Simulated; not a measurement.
## CmCl3: which magnetic order is lowest

Does CmCl3 prefer parallel or opposed moments?

Method: LDA with U = 3 eV on Cm f; plane-wave spin-polarised DFT, collinear, default PAW files, self-consistent single point.

In doubt: an open 5f shell, unless half filled, can sit in one of many states, so energies may not be the lowest and differences between runs may mislead.

### Step 1. The structure

It takes space group P6_3/m (No. 176, hexagonal). The conventional cell has a = 7.374 Å, b = 7.374 Å, c = 4.185 Å, α = 90.00°, β = 90.00°, γ = 120.00°. Cm has 9 Cl at 2.86 to 2.91 Å nearest. Cl has 3 Cm at 2.86 to 2.91 Å nearest. Farther neighbours and most contacts between anions are not listed.

As a file:

```cif
data_structure
_symmetry_space_group_name_H-M 'P6_3/m'
_symmetry_Int_Tables_number 176
_cell_length_a 7.3743
_cell_length_b 7.3743
_cell_length_c 4.1850
_cell_angle_alpha 90.000
_cell_angle_beta 90.000
_cell_angle_gamma 120.000
_cell_volume 197.09
loop_
_atom_site_label
_atom_site_type_symbol
_atom_site_symmetry_multiplicity
_atom_site_Wyckoff_symbol
_atom_site_fract_x
_atom_site_fract_y
_atom_site_fract_z
_atom_site_occupancy
Cm1 Cm 2 c 0.33333 0.66667 0.25000 1
Cl1 Cl 6 h 0.38820 0.30180 0.25000 1
```

### Step 2. Order 1, typed as ferro ++

The density is converged from the given moments; the state reached depends on that start.

All moments start parallel, the simplest order.

Input file input.yaml:

```yaml
crystal:
  lattice:
    - [7.3743, 0.0, 0.0]
    - [-3.68715, 6.3863311351, 0.0]
    - [0.0, 0.0, 4.185]
  atoms:
    - { symbol: Cm, position: [0.3333333333, 0.6666666667, 0.25], spin: 7.0 }
    - { symbol: Cm, position: [0.6666666667, 0.3333333333, 0.75], spin: 7.0 }
    - { symbol: Cl, position: [0.3882, 0.3018, 0.25] }
    - { symbol: Cl, position: [0.0864, 0.3882, 0.75] }
    - { symbol: Cl, position: [0.6982, 0.0864, 0.25] }
    - { symbol: Cl, position: [0.6118, 0.6982, 0.75] }
    - { symbol: Cl, position: [0.9136, 0.6118, 0.25] }
    - { symbol: Cl, position: [0.3018, 0.9136, 0.75] }
magnetization:
  spin_polarized: true
kpoints:
  mp_grid: { grid: [6, 6, 8] }
hamiltonian:
  xc: lda
  hubbard:
    sites: [{ species: Cm, l: f, u_eff: 3.0 }]
    projectors: ortho-atomic
scf:
  occupations: { method: fermi_dirac, width: 0.05 }
checkpoint:
  write: ground.run
  compress: false
  write_wavefunctions: false
  write_every: 100000
```

The run is started by

```
> dft run input.yaml --threads 4 --pin off --max-ram 15360MiB --backend cpu --events-out ev --progress --plain --runs-dir out
```

Numbers of over 12 decimals in the logs are rounded to 6 here.

Log:

```text
Engine: dft, aarch64-unknown-linux-gnu
Pseudopotentials: kind: paw
Pseudopotential: Cm, paw, valence charge 18, recommended cutoff 420 eV (normal), Cm.paw
Pseudopotential: Cl, paw, valence charge 7, recommended cutoff 420 eV (normal), Cl.paw
Functional definition: SPW92
  exchange = slater_x
  correlation = pw_c
Crystal: 8 atoms, lattice volume = 197.091 Å³
Basis set: ecut = 420 eV, 3853 PW (Γ)
Bands: 56, of which v1, the nominal top of the filled ones, is band 39 counted from 1 (38 counted from 0)
Symmetry: 12 space group operations
Space group: P63/m (ITA 176), of the structure as read, at distance tolerance 5.8e-5 Å
Magnetic group: BNS 176.143 (UNI 1373), of the structure as read, at distance tolerance 5.8e-5 Å
k-points: 40 of 288
Non-local potential: Cm, projectors of the file, l = 0: 3, l = 1: 2, l = 2: 2, l = 3: 3
Non-local potential: Cl, projectors of the file, l = 0: 2, l = 1: 2, l = 2: 2
PAW form: soft (Blöchl's): semilocal exchange-correlation on the pseudo side does not see the compensation charge
PAW frozen core: Cm, regenerated for the run's functional, and the local potential with it (the file was generated under x = pbe(κ = 0.804, μ = 0.219515), c = pbe(β = 0.066725))
PAW frozen core: Cl, regenerated for the run's functional, and the local potential with it (the file was generated under x = pbe(κ = 0.804, μ = 0.219515), c = pbe(β = 0.066725))
PAW one-centre angular grid: Cm, 590 points (default); XC on 64 Gauss nodes
PAW one-centre angular grid: Cl, 110 points (default); XC on 64 Gauss nodes
Initial density: superposition of atomic densities (chi_scale 0.1, normalization cell, long waves kept (reshape's long-wave potential 0.17 eV rms))
Starting moments: Σ|m| = 14 μB on 2 of 8 sites
Initial wavefunctions: pseudopotential atomic-orbital guess
Functional: x = slater, c = lda
SCF iter   1: F=—  HF=-37852.296138 eV  |F-HF|=—  |Δ(HF+E_count)|=         —  Δρ=4.81e-2 (↑4.81e-2 ↓3.77e-2)  dr2=3.65e1  dr2_m=1.27e-1  M=14.000 μB ∫|m|=14.157 μB  β_m=0.30  ethr=3.10e-3  ⟨swp⟩=7.7  Hψ=17300  notcnv=0
Mixer restart at iter 1: flushing history
preconditioner: auto → Resta (q_TF=auto, 2.338 Å⁻¹)  ε∞=6.4  [insulator: Δε(μ)=0.882 eV  Ē_g=9.400 eV  σ=0.050 eV  W_gap=1.00  n_scr=44 (ndim 8)  ℏωp=21.8 eV  f_vac=0.077  D(μ)=0.00/eV (n_scr^D=0)  ε∞_Penn≈6.4]
spin=Collinear: Resta preconditioning applied to the charge; magnetization (m = ρ↑ − ρ↓) channel mixes plain (no charge-response kernel on spin).
SCF iter   2: F=—  HF=-37847.014789 eV  |F-HF|=—  |Δ(HF+E_count)|=    5.28e0  Δρ=2.27e-2 (↑2.27e-2 ↓1.76e-2)  dr2=9.20e0  dr2_m=4.19e-2  M=14.000 μB ∫|m|=14.057 μB  β_m=0.42  ethr=3.10e-3  ⟨swp⟩=3.0  Hψ=10557  notcnv=0  defer=190
SCF iter   3: F=—  HF=-37844.750086 eV  |F-HF|=—  |Δ(HF+E_count)|=    2.26e0  Δρ=6.14e-3 (↑6.14e-3 ↓5.65e-3)  dr2=8.64e-1  dr2_m=1.83e-3  M=14.000 μB ∫|m|=14.050 μB  β_m=0.62  ethr=3.10e-3  ⟨swp⟩=3.0  Hψ=10075  notcnv=0  defer=194
SCF iter   4: F=—  HF=-37844.555578 eV  |F-HF|=—  |Δ(HF+E_count)|=   1.95e-1  Δρ=3.45e-3 (↑2.57e-3 ↓3.45e-3)  dr2=9.97e-2  dr2_m=6.55e-4  M=14.000 μB ∫|m|=14.112 μB  β_m=0.81  ethr=1.11e-3  ⟨swp⟩=3.1  Hψ=9006  notcnv=0  defer=194
SCF iter   5: F=—  HF=-37844.596748 eV  |F-HF|=—  |Δ(HF+E_count)|=   4.12e-2  Δρ=1.09e-3 (↑6.43e-4 ↓1.09e-3)  dr2=9.22e-3  dr2_m=2.74e-4  M=14.000 μB ∫|m|=14.156 μB  β_m=0.91  ethr=1.28e-4  ⟨swp⟩=2.0  Hψ=8818  notcnv=0  defer=194
SCF iter   6: F=—  HF=-37844.599541 eV  |F-HF|=—  |Δ(HF+E_count)|=   2.79e-3  Δρ=4.18e-4 (↑4.18e-4 ↓2.15e-4)  dr2=1.33e-3  dr2_m=3.89e-5  M=14.000 μB ∫|m|=14.175 μB  β_m=0.93  ethr=1.18e-5  ⟨swp⟩=2.0  Hψ=8012  notcnv=0  defer=194
SCF iter   7: F=—  HF=-37844.599753 eV  |F-HF|=—  |Δ(HF+E_count)|=   2.12e-4  Δρ=1.39e-4 (↑1.03e-4 ↓1.39e-4)  dr2=2.57e-4  dr2_m=9.81e-6  M=14.000 μB ∫|m|=14.175 μB  β_m=0.96  ethr=1.70e-6  ⟨swp⟩=2.7  Hψ=8001  notcnv=0  defer=194
SCF iter   8: F=—  HF=-37844.599897 eV  |F-HF|=—  |Δ(HF+E_count)|=   1.44e-4  Δρ=2.92e-5 (↑2.92e-5 ↓2.84e-5)  dr2=2.15e-5  dr2_m=5.15e-8  M=14.000 μB ∫|m|=14.173 μB  β_m=0.98  ethr=3.30e-7  ⟨swp⟩=2.0  Hψ=6326  notcnv=0  defer=194
SCF iter   9: F=—  HF=-37844.599913 eV  |F-HF|=—  |Δ(HF+E_count)|=   1.65e-5  Δρ=1.27e-5 (↑1.27e-5 ↓9.37e-6)  dr2=1.17e-6  dr2_m=5.12e-8  M=14.000 μB ∫|m|=14.173 μB  β_m=0.99  ethr=2.76e-8  ⟨swp⟩=2.0  Hψ=6437  notcnv=0  defer=194
SCF iter  10: F=—  HF=-37844.599914 eV  |F-HF|=—  |Δ(HF+E_count)|=   7.07e-7  Δρ=2.32e-6 (↑2.32e-6 ↓1.79e-6)  dr2=3.73e-8  dr2_m=7.35e-10  M=14.000 μB ∫|m|=14.173 μB  β_m=1.00  ethr=1.50e-9  ⟨swp⟩=2.1  Hψ=6751  notcnv=0  defer=194
SCF iter  11: F=-37844.599914 eV  HF=-37844.599914 eV  |F-HF|=6.55e-11  |Δ(HF+E_count)|=   1.64e-8  Δρ=6.51e-7 (↑6.51e-7 ↓4.00e-7)  dr2=1.36e-9  dr2_m=2.47e-10  M=14.000 μB ∫|m|=14.173 μB  ethr=4.78e-11  ⟨swp⟩=1.0  Hψ=11852  notcnv=0
SCF 1 converged in 11 iterations: F = -37844.599914 eV  dr2 = 1.36e-9
  greatest PAW one-centre occupation: 0.994 electrons in one spin orbital (limit 2), on the Cm atom at site 1 (counted from 0), in its partial waves of l = 0
SCF converged after 11 iterations
Magnetization: 14.0000 μB (46.0000 up, 32.0000 down)
Absolute magnetization: 14.1730 μB (∫|ρ↑−ρ↓|, with the PAW one-centre terms)
Spin contamination: 0.0220 ħ² per cell (⟨S²⟩ above its minimum at these occupations)
Per-site moments (μB) at R_I (Å): [(6.755693, 1.179199), (6.755693, 1.179199), (-0.007629, 1.179199), (-0.007629, 1.179199), (-0.007629, 1.179199), (-0.007629, 1.179199), (-0.007629, 1.179199), (-0.007629, 1.179199)]
Free energy (F): -37844.599914 eV
Harris-Foulkes:  -37844.599914 eV  (|F-HF|=6.55e-11)
Internal energy: -37844.599914 eV  (E = F + TS)
E sigma→0 (E₀):  -37844.599914 eV
Fermi energy:    7.175391 eV
--- Per-component energies (eV) ---
  E_band       = -261.731388
  E_kinetic    = 1675.001106
  E_local      = -6547.049156  (includes V_loc(G=0)·N_el)
  E_nonlocal   = 1761.119749
  E_hartree    = 2470.123401
  E_xc         = -984.008372
  E_vxc        = -1111.436477  (∫ρ·V_xc dr)
  E_hubbard    = 0.375185  (on-site DFT+U / exact-exchange correction)
  E_vhub       = -20.580908  (the Hubbard potential's part of the band-sum identity)
  E_paw        = -30743.393168  (= ΣΔE_a)
  E_vpaw       = -959.031198  (= ΣTr[D̂ρ^β])
  E_aug_tail   = 0.000601  (compensation charges beyond the density's cutoff)
  E_ewald      = -5478.611177
  E_core_change = 1.841915  (= ΣΔE_core)
  E_smearing   = -0.000000  (= −TS)
  E_closure    = 0.000000  (closes the sum)
  Σ components = -37844.599914   (vs F -37844.599914, Δ=0.00e0)
Occupation matrices written to <dir>
```

Run time: 19 s. Hardware: 4 threads of Arm Neoverse V1, shared host; peak memory 1.1 GiB; 75 s of CPU time.

Reading the cycles: dr2 is the Hartree energy of the density residual (eV), the measure of convergence; HF is the Harris–Foulkes estimate of the energy, which meets the free energy F at convergence.

Site moment by atom:

| atom | site moment (μB) |
| --- | --- |
| Cm1 | 6.76 |
| Cm2 | 6.76 |
| Cl3 | -0.01 |
| Cl4 | -0.01 |
| Cl5 | -0.01 |
| Cl6 | -0.01 |
| Cl7 | -0.01 |
| Cl8 | -0.01 |

The run ends ferromagnetic, with moments up to 6.76 μB.

### Step 3. Order 2, typed as antiferro q=(0,0,1/2) +−+−

Wavevectors q are in fractions of the reciprocal vectors of the first cell as typed.

Now an order with opposed moments, at the same cutoff and smearing.

The shells start from the occupation matrices of the lowest run so far, in the hope that the orders share one orbital state.

This order needs a doubled cell of 16 atoms.

Input file input.yaml:

```yaml
crystal:
  lattice:
    - [7.3743, 0.0, 0.0]
    - [-3.68715, 6.3863311351, 0.0]
    - [0.0, 0.0, 8.37]
  atoms:
    - { symbol: Cm, position: [0.3333333333, 0.6666666667, 0.125], spin: 7.0 }
    - { symbol: Cm, position: [0.3333333333, 0.6666666667, 0.625], spin: -7.0 }
    - { symbol: Cm, position: [0.6666666667, 0.3333333333, 0.375], spin: 7.0 }
    - { symbol: Cm, position: [0.6666666667, 0.3333333333, 0.875], spin: -7.0 }
    - { symbol: Cl, position: [0.3882, 0.3018, 0.125] }
    - { symbol: Cl, position: [0.3882, 0.3018, 0.625] }
    - { symbol: Cl, position: [0.0864, 0.3882, 0.375] }
    - { symbol: Cl, position: [0.0864, 0.3882, 0.875] }
    - { symbol: Cl, position: [0.6982, 0.0864, 0.125] }
    - { symbol: Cl, position: [0.6982, 0.0864, 0.625] }
    - { symbol: Cl, position: [0.6118, 0.6982, 0.375] }
    - { symbol: Cl, position: [0.6118, 0.6982, 0.875] }
    - { symbol: Cl, position: [0.9136, 0.6118, 0.125] }
    - { symbol: Cl, position: [0.9136, 0.6118, 0.625] }
    - { symbol: Cl, position: [0.3018, 0.9136, 0.375] }
    - { symbol: Cl, position: [0.3018, 0.9136, 0.875] }
magnetization:
  spin_polarized: true
kpoints:
  mp_grid: { grid: [6, 6, 4] }
hamiltonian:
  xc: lda
  hubbard:
    occupation_matrices:
      a0_more:
        matrix:
          - [0.998, 0.0, 0.0, 0.0, 0.0, 0.0, 0.0]
          - [0.0, 0.998, 0.0, 0.0, 0.0, 0.0, 0.0]
          - [0.0, 0.0, 0.998, 0.0, 0.0, 0.0, 0.0]
          - [0.0, 0.0, 0.0, 0.998, 0.0, 0.0, 0.0]
          - [0.0, 0.0, 0.0, 0.0, 0.998, 0.0, 0.0]
          - [0.0, 0.0, 0.0, 0.0, 0.0, 0.998, 0.0]
          - [0.0, 0.0, 0.0, 0.0, 0.0, 0.0, 0.998]
      a0_less:
        matrix:
          - [0.009, 0.0, 0.0, 0.0, 0.0, 0.0, 0.0]
          - [0.0, 0.0226, 0.0, 0.0, 0.0, 0.0, 0.0]
          - [0.0, 0.0, 0.0226, 0.0, 0.0, 0.0, 0.0]
          - [0.0, 0.0, 0.0, 0.0177, 0.0, 0.0, 0.0]
          - [0.0, 0.0, 0.0, 0.0, 0.0177, 0.0, 0.0]
          - [0.0, 0.0, 0.0, 0.0, 0.0, 0.0198, 0.0052]
          - [0.0, 0.0, 0.0, 0.0, 0.0, 0.0052, 0.0096]
      a1_more:
        matrix:
          - [0.998, 0.0, 0.0, 0.0, 0.0, 0.0, 0.0]
          - [0.0, 0.998, 0.0, 0.0, 0.0, 0.0, 0.0]
          - [0.0, 0.0, 0.998, 0.0, 0.0, 0.0, 0.0]
          - [0.0, 0.0, 0.0, 0.998, 0.0, 0.0, 0.0]
          - [0.0, 0.0, 0.0, 0.0, 0.998, 0.0, 0.0]
          - [0.0, 0.0, 0.0, 0.0, 0.0, 0.998, 0.0]
          - [0.0, 0.0, 0.0, 0.0, 0.0, 0.0, 0.998]
      a1_less:
        matrix:
          - [0.009, 0.0, 0.0, 0.0, 0.0, 0.0, 0.0]
          - [0.0, 0.0226, 0.0, 0.0, 0.0, 0.0, 0.0]
          - [0.0, 0.0, 0.0226, 0.0, 0.0, 0.0, 0.0]
          - [0.0, 0.0, 0.0, 0.0177, 0.0, 0.0, 0.0]
          - [0.0, 0.0, 0.0, 0.0, 0.0177, 0.0, 0.0]
          - [0.0, 0.0, 0.0, 0.0, 0.0, 0.0198, 0.0052]
          - [0.0, 0.0, 0.0, 0.0, 0.0, 0.0052, 0.0096]
    sites:
      - { site: 0, l: f, u_eff: 3.0, starting_ns: [{ spin: up, occupation_matrix: a0_more }, { spin: down, occupation_matrix: a0_less }] }
      - { site: 1, l: f, u_eff: 3.0, starting_ns: [{ spin: up, occupation_matrix: a0_less }, { spin: down, occupation_matrix: a0_more }] }
      - { site: 2, l: f, u_eff: 3.0, starting_ns: [{ spin: up, occupation_matrix: a1_more }, { spin: down, occupation_matrix: a1_less }] }
      - { site: 3, l: f, u_eff: 3.0, starting_ns: [{ spin: up, occupation_matrix: a1_less }, { spin: down, occupation_matrix: a1_more }] }
    projectors: ortho-atomic
scf:
  occupations: { method: fermi_dirac, width: 0.05 }
  lower_state_search: "off"
checkpoint:
  write: ground.run
  compress: false
  write_wavefunctions: false
  write_every: 100000
```

Log:

```text
[...]
Crystal: 16 atoms, lattice volume = 394.183 Å³
Basis set: ecut = 420 eV, 7731 PW (Γ)
Bands: 111, of which v1, the nominal top of the filled ones, is band 78 counted from 1 (77 counted from 0)
Symmetry: 6 space group operations
[...]
k-points: 30 of 144
[...]
Starting moments: Σ|m| = 28 μB on 4 of 16 sites
Starting magnetic order: antiferromagnet; a translation exchanges its spin sublattices: spin-degenerate at every k-point
[...]
SCF iter   1: F=—  HF=-75745.886767 eV  |F-HF|=—  |Δ(HF+E_count)|=         —  Δρ=3.29e-1 (↑3.29e-1 ↓3.29e-1)  dr2=1.78e3  dr2_m=1.56e2  M=0.000 μB ∫|m|=3.631 μB  β_m=0.30  ethr=3.10e-3  ⟨swp⟩=5.3  Hψ=11752  notcnv=0  defer=320
[...]
spin=Collinear: Kerker preconditioning applied to the charge; magnetization (m = ρ↑ − ρ↓) channel mixes plain (no charge-response kernel on spin).
SCF iter   2: F=—  HF=-75714.347463 eV  |F-HF|=—  |Δ(HF+E_count)|=    3.15e1  Δρ=9.83e-2 (↑9.83e-2 ↓9.83e-2)  dr2=9.70e1  dr2_m=9.59e0  M=0.000 μB ∫|m|=27.648 μB  β_m=1.00  ethr=3.10e-3  ⟨swp⟩=9.7  Hψ=11771  notcnv=0  defer=392
[...]
SCF iter   4: F=—  HF=-75687.610809 eV  |F-HF|=—  |Δ(HF+E_count)|=    7.54e0  Δρ=1.80e-2 (↑1.80e-2 ↓1.80e-2)  dr2=2.13e0  dr2_m=7.20e-1  M=0.000 μB ∫|m|=28.484 μB  β_m=0.30  ethr=3.10e-3  ⟨swp⟩=4.2  Hψ=8532  notcnv=0  defer=563
[...]
spin-set hold released at iteration 4 (site moments contracting): the magnetisation degrees of freedom join the quasi-Newton model from the next iteration; the mixer history was flushed
SCF iter   5: F=—  HF=-75688.425887 eV  |F-HF|=—  |Δ(HF+E_count)|=   8.15e-1  Δρ=1.28e-2 (↑1.28e-2 ↓1.28e-2)  dr2=8.91e-1  dr2_m=3.88e-1  M=0.000 μB ∫|m|=28.455 μB  β_m=0.65  ethr=1.36e-3  ⟨swp⟩=1.7  Hψ=4004  notcnv=0  defer=570
[...]
SCF iter  12: F=-75689.201650 eV  HF=-75689.201650 eV  |F-HF|=3.17e-9  |Δ(HF+E_count)|=   2.12e-7  Δρ=1.52e-6 (↑1.52e-6 ↓1.52e-6)  dr2=4.11e-8  dr2_m=6.19e-10  M=0.000 μB ∫|m|=28.325 μB  ethr=6.41e-11  ⟨swp⟩=11.4  Hψ=14651  notcnv=0
SCF 1 converged in 12 iterations: F = -75689.201650 eV  dr2 = 4.11e-8
[...]
SCF converged after 12 iterations
Magnetization: 0.0000 μB (78.0000 up, 78.0000 down)
Absolute magnetization: 28.3229 μB (∫|ρ↑−ρ↓|, with the PAW one-centre terms)
[...]
Per-site moments (μB) at R_I (Å): [(6.752665, 1.179199), (-6.752665, 1.179199), (6.752665, 1.179199), (-6.752665, 1.179199), (-0.00378822, 1.179199), (0.00378822, 1.179199), (-0.00378822, 1.179199), (0.00378822, 1.179199), (-0.00378822, 1.179199), (0.00378822, 1.179199), (-0.00378822, 1.179199), (0.00378822, 1.179199), (-0.00378822, 1.179199), (0.00378822, 1.179199), (-0.00378822, 1.179199), (0.00378822, 1.179199)]
Free energy (F): -75689.201650 eV
[...]
Internal energy: -75689.201650 eV  (E = F + TS)
E sigma→0 (E₀):  -75689.201650 eV
Fermi energy:    7.190729 eV
[...]
--- Specified on-site occupations, and those of the state reported ---
  electrons in the specified blocks: 28.4200 specified, 28.4453 found
  site 1 (l=f) ↓: largest change of an orbital's occupation 0.0015; electrons 6.9860 specified, 6.9914 found; spectral distance 0.0022
[...]
site 0 (l=f) ↑: largest change of an orbital's occupation 0.0015; electrons 6.9860 specified, 6.9914 found; spectral distance 0.0022
[...]
Occupation matrices written to <dir>
```

The job ended after 33 s (4 threads; peak memory 2.6 GiB; 2.2 min of CPU time).

Site moment by atom:

| atom | site moment (μB) |
| --- | --- |
| Cm1 | 6.75 |
| Cm2 | -6.75 |
| Cm3 | 6.75 |
| Cm4 | -6.75 |
| Cl5 | 0.00 |
| Cl6 | 0.00 |
| Cl7 | 0.00 |
| Cl8 | 0.00 |
| Cl9 | 0.00 |
| Cl10 | 0.00 |
| Cl11 | 0.00 |
| Cl12 | 0.00 |
| Cl13 | 0.00 |
| Cl14 | 0.00 |
| Cl15 | 0.00 |
| Cl16 | 0.00 |

The run ends antiferromagnetic, with moments up to 6.75 μB, 0.114 meV an atom below the first run in free energy.

### Step 4. Order 3, typed as antiferro +−

A self-consistent run from these starting moments shows which magnetic state they lead to.

The shells start from the occupation matrices of the lowest run so far, in the hope that the orders share one orbital state.

Input file input.yaml:

```yaml
crystal:
  lattice:
    - [7.3743, 0.0, 0.0]
    - [-3.68715, 6.3863311351, 0.0]
    - [0.0, 0.0, 4.185]
  atoms:
    - { symbol: Cm, position: [0.3333333333, 0.6666666667, 0.25], spin: 7.0 }
    - { symbol: Cm, position: [0.6666666667, 0.3333333333, 0.75], spin: -7.0 }
    - { symbol: Cl, position: [0.3882, 0.3018, 0.25] }
    - { symbol: Cl, position: [0.0864, 0.3882, 0.75] }
    - { symbol: Cl, position: [0.6982, 0.0864, 0.25] }
    - { symbol: Cl, position: [0.6118, 0.6982, 0.75] }
    - { symbol: Cl, position: [0.9136, 0.6118, 0.25] }
    - { symbol: Cl, position: [0.3018, 0.9136, 0.75] }
magnetization:
  spin_polarized: true
kpoints:
  mp_grid: { grid: [6, 6, 8] }
hamiltonian:
  xc: lda
  hubbard:
    occupation_matrices:
      a0_more:
        matrix:
          - [0.998, 0.0, 0.0, 0.0, 0.0, 0.0, 0.0]
          - [0.0, 0.998, 0.0, 0.0, 0.0, 0.0, 0.0]
          - [0.0, 0.0, 0.998, 0.0, 0.0, 0.0, 0.0]
          - [0.0, 0.0, 0.0, 0.998, 0.0, 0.0, 0.0]
          - [0.0, 0.0, 0.0, 0.0, 0.998, 0.0, 0.0]
          - [0.0, 0.0, 0.0, 0.0, 0.0, 0.998, 0.0]
          - [0.0, 0.0, 0.0, 0.0, 0.0, 0.0, 0.998]
      a0_less:
        matrix:
          - [0.0092, 0.0, 0.0, 0.0, 0.0, 0.0, 0.0]
          - [0.0, 0.0228, 0.0, 0.0, 0.0, 0.0, 0.0]
          - [0.0, 0.0, 0.0228, 0.0, 0.0, 0.0, 0.0]
          - [0.0, 0.0, 0.0, 0.0176, 0.0, 0.0, 0.0]
          - [0.0, 0.0, 0.0, 0.0, 0.0176, 0.0, 0.0]
          - [0.0, 0.0, 0.0, 0.0, 0.0, 0.0201, 0.0054]
          - [0.0, 0.0, 0.0, 0.0, 0.0, 0.0054, 0.0097]
      a1_more:
        matrix:
          - [0.998, 0.0, 0.0, 0.0, 0.0, 0.0, 0.0]
          - [0.0, 0.998, 0.0, 0.0, 0.0, 0.0, 0.0]
          - [0.0, 0.0, 0.998, 0.0, 0.0, 0.0, 0.0]
          - [0.0, 0.0, 0.0, 0.998, 0.0, 0.0, 0.0]
          - [0.0, 0.0, 0.0, 0.0, 0.998, 0.0, 0.0]
          - [0.0, 0.0, 0.0, 0.0, 0.0, 0.998, 0.0]
          - [0.0, 0.0, 0.0, 0.0, 0.0, 0.0, 0.998]
      a1_less:
        matrix:
          - [0.0092, 0.0, 0.0, 0.0, 0.0, 0.0, 0.0]
          - [0.0, 0.0228, 0.0, 0.0, 0.0, 0.0, 0.0]
          - [0.0, 0.0, 0.0228, 0.0, 0.0, 0.0, 0.0]
          - [0.0, 0.0, 0.0, 0.0176, 0.0, 0.0, 0.0]
          - [0.0, 0.0, 0.0, 0.0, 0.0176, 0.0, 0.0]
          - [0.0, 0.0, 0.0, 0.0, 0.0, 0.0201, 0.0054]
          - [0.0, 0.0, 0.0, 0.0, 0.0, 0.0054, 0.0097]
    sites:
      - { site: 0, l: f, u_eff: 3.0, starting_ns: [{ spin: up, occupation_matrix: a0_more }, { spin: down, occupation_matrix: a0_less }] }
      - { site: 1, l: f, u_eff: 3.0, starting_ns: [{ spin: up, occupation_matrix: a1_less }, { spin: down, occupation_matrix: a1_more }] }
    projectors: ortho-atomic
scf:
  occupations: { method: fermi_dirac, width: 0.05 }
  lower_state_search: "off"
checkpoint:
  write: ground.run
  compress: false
  write_wavefunctions: false
  write_every: 100000
```

Log:

```text
[...]
Crystal: 8 atoms, lattice volume = 197.091 Å³
Basis set: ecut = 420 eV, 3853 PW (Γ)
Bands: 56, of which v1, the nominal top of the filled ones, is band 39 counted from 1 (38 counted from 0)
Symmetry: 6 space group operations
[...]
k-points: 40 of 288 (time reversal used)
[...]
Starting moments: Σ|m| = 14 μB on 2 of 8 sites
[...]
Free energy (F): -37844.594608 eV
[...]
Internal energy: -37844.594608 eV  (E = F + TS)
E sigma→0 (E₀):  -37844.594608 eV
Fermi energy:    7.185101 eV
[...]
--- Specified on-site occupations, and those of the state reported ---
  electrons in the specified blocks: 14.2116 specified, 14.2212 found
[...]
Occupation matrices written to <dir>
[key lines of the parts left out:]
SCF converged after 12 iterations
Magnetization: 0.0000 μB (39.0000 up, 39.0000 down)
```

Run time: 32 s. Hardware: 4 threads; peak memory 1.1 GiB; 2.1 min of CPU time.

Site moment by atom:

| atom | site moment (μB) |
| --- | --- |
| Cm1 | 6.75 |
| Cm2 | -6.75 |
| Cl3 | 0.00 |
| Cl4 | 0.00 |
| Cl5 | 0.00 |
| Cl6 | 0.00 |
| Cl7 | 0.00 |
| Cl8 | 0.00 |

The run ends antiferromagnetic, with moments up to 6.75 μB, 0.663 meV an atom above the first run in free energy.

(Part 1 of 2 ends here.)

[Logs and program files are shortened in this print: banners, set-up blocks, solver, clock and traceback lines can be left out without a mark of their own.]

[Logs are printed without paths, hosts, clocks, repeated set-up lines and the standing remarks that a program may print on its own settings, such as how far it seeks lower states.]

[Hosts, paths, dates, database ids (printed as entryN), source tags and the programs' standing remarks are cut or masked in the printed files.]

[Where a cell is said to come from a database of computed structures, the database is the Materials Project.]
